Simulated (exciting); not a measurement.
Consider WN2, space group P6_3/mmc.

```
W N
1.0
     2.92256    0.00000    0.00000
    -1.46128    2.53101    0.00000
     0.00000    0.00000    7.76140
W N
2 4
Cartesian
  1.4613 0.8437 1.9403
  0.0000 1.6873 5.8210
  0.0000 0.0000 4.5824
  0.0000 0.0000 3.1790
  0.0000 0.0000 0.7017
  0.0000 0.0000 7.0597
```

Absorber: atom 1, with 6 N at 2.09 Å (distorted trigonal prismatic, site symmetry -6m2). Method: exciting, all-electron LAPW+lo, LDA, exchange and screened direct term (singlet BSE), 5×5×2 shifted k points, 32 conduction bands, |G+q| up to 3 bohr⁻¹ (2 in the exchange term), full RPA screening with nempty = 55, Lorentzian half width 2.49 eV.

**Question.** What does the W L₃ spectrum look like, and is there a bound core exciton?

Bound core exciton? Undecided on this mesh: the first bright state (over 5 % of the brightest) lies at -0.43 eV from the Kohn–Sham onset and at -0.54 eV from the lowest bare transition of its own mesh. Maxima (height): 0.4 eV (1.00).

Energy from the Kohn–Sham onset, core level to the lowest empty state found on the meshes used; Im ε in relative units:

| E (eV) | Im ε |
| --- | --- |
| -11.5 | 0.05 |
| -11.0 | 0.06 |
| -10.5 | 0.06 |
| -10.0 | 0.07 |
| -9.5 | 0.07 |
| -9.0 | 0.08 |
| -8.5 | 0.09 |
| -8.0 | 0.10 |
| -7.5 | 0.11 |
| -7.0 | 0.12 |
| -6.5 | 0.13 |
| -6.0 | 0.15 |
| -5.5 | 0.17 |
| -5.0 | 0.20 |
| -4.5 | 0.24 |
| -4.0 | 0.28 |
| -3.5 | 0.33 |
| -3.0 | 0.40 |
| -2.5 | 0.48 |
| -2.0 | 0.58 |
| -1.5 | 0.69 |
| -1.0 | 0.81 |
| -0.5 | 0.91 |
| 0.0 | 0.98 |
| 0.5 | 1.00 |
| 1.0 | 0.98 |
| 1.5 | 0.92 |
| 2.0 | 0.84 |
| 2.5 | 0.75 |
| 3.0 | 0.66 |
| 3.5 | 0.58 |
| 4.0 | 0.51 |
| 4.5 | 0.45 |
| 5.0 | 0.41 |
| 5.5 | 0.37 |
| 6.0 | 0.34 |
| 6.5 | 0.32 |
| 7.0 | 0.30 |
| 7.5 | 0.29 |
| 8.0 | 0.28 |
| 8.5 | 0.28 |
| 9.0 | 0.27 |
| 9.5 | 0.27 |
| 10.0 | 0.26 |
| 10.5 | 0.26 |
| 11.0 | 0.25 |
| 11.5 | 0.24 |
| 12.0 | 0.23 |
| 12.5 | 0.22 |
| 13.0 | 0.21 |
| 13.5 | 0.20 |
| 14.0 | 0.19 |
| 14.5 | 0.19 |
| 15.0 | 0.19 |
| 15.5 | 0.19 |
| 16.0 | 0.19 |
| 16.5 | 0.19 |
| 17.0 | 0.18 |
| 17.5 | 0.18 |
| 18.0 | 0.17 |
| 18.5 | 0.17 |
| 19.0 | 0.16 |
| 19.5 | 0.16 |
| 20.0 | 0.15 |
| 20.5 | 0.15 |
| 21.0 | 0.14 |
| 21.5 | 0.14 |
| 22.0 | 0.14 |
| 22.5 | 0.13 |
| 23.0 | 0.13 |

With 50 k points the binding energies are rough, and fine structure above the first lines is partly noise of the mesh. The kernel cutoff is low for a compact core orbital, so the effect of exchange is a lower bound. The zero comes from the unshifted 6×6×2 ground-state mesh; it is exact only where the band minimum lies on that mesh. The conduction states carry no spin here, so the exchange coupling to the spinor core hole is only partly held. This core level is treated alone, with no coupling to its spin–orbit partner. The Kohn–Sham onset, 10087 eV, is no photon energy (tabulated edge of the element: 10207 eV): the scale needs a rigid shift. No quasiparticle correction widens the gap or stretches the bands. Vibrations and energy-dependent lifetimes are left out. The structure is a Materials Project entry, computed there, and may be a hypothetical form.

Measured cost of this study's runs, whether or not they are used above (exciting, LDA, LAPW, WN2, 6 atoms), all on 4 MPI ranks of Intel Xeon at 2.70GHz, shared host:

| run | k-mesh | empty bands | runs | wall time |
| --- | --- | --- | --- | --- |
| SCF | 6×6×2 | – | 2 | 2.2 to 2.9 min each |
| core-level BSE | 5×5×2 | 32 | 1 | 30 min |

Each time is that of one step. Some steps read the files of earlier runs, which need not all be listed here.

[Banner, clock and machine lines of the logs are left out without a mark of their own.]

[Logs are printed without paths, hosts, clocks, repeated set-up lines and the standing remarks that a program may print on its own settings, such as how far it seeks lower states.]

[Hosts, paths, dates, database ids (printed as entryN), source tags and the programs' standing remarks are cut or masked in the printed files.]
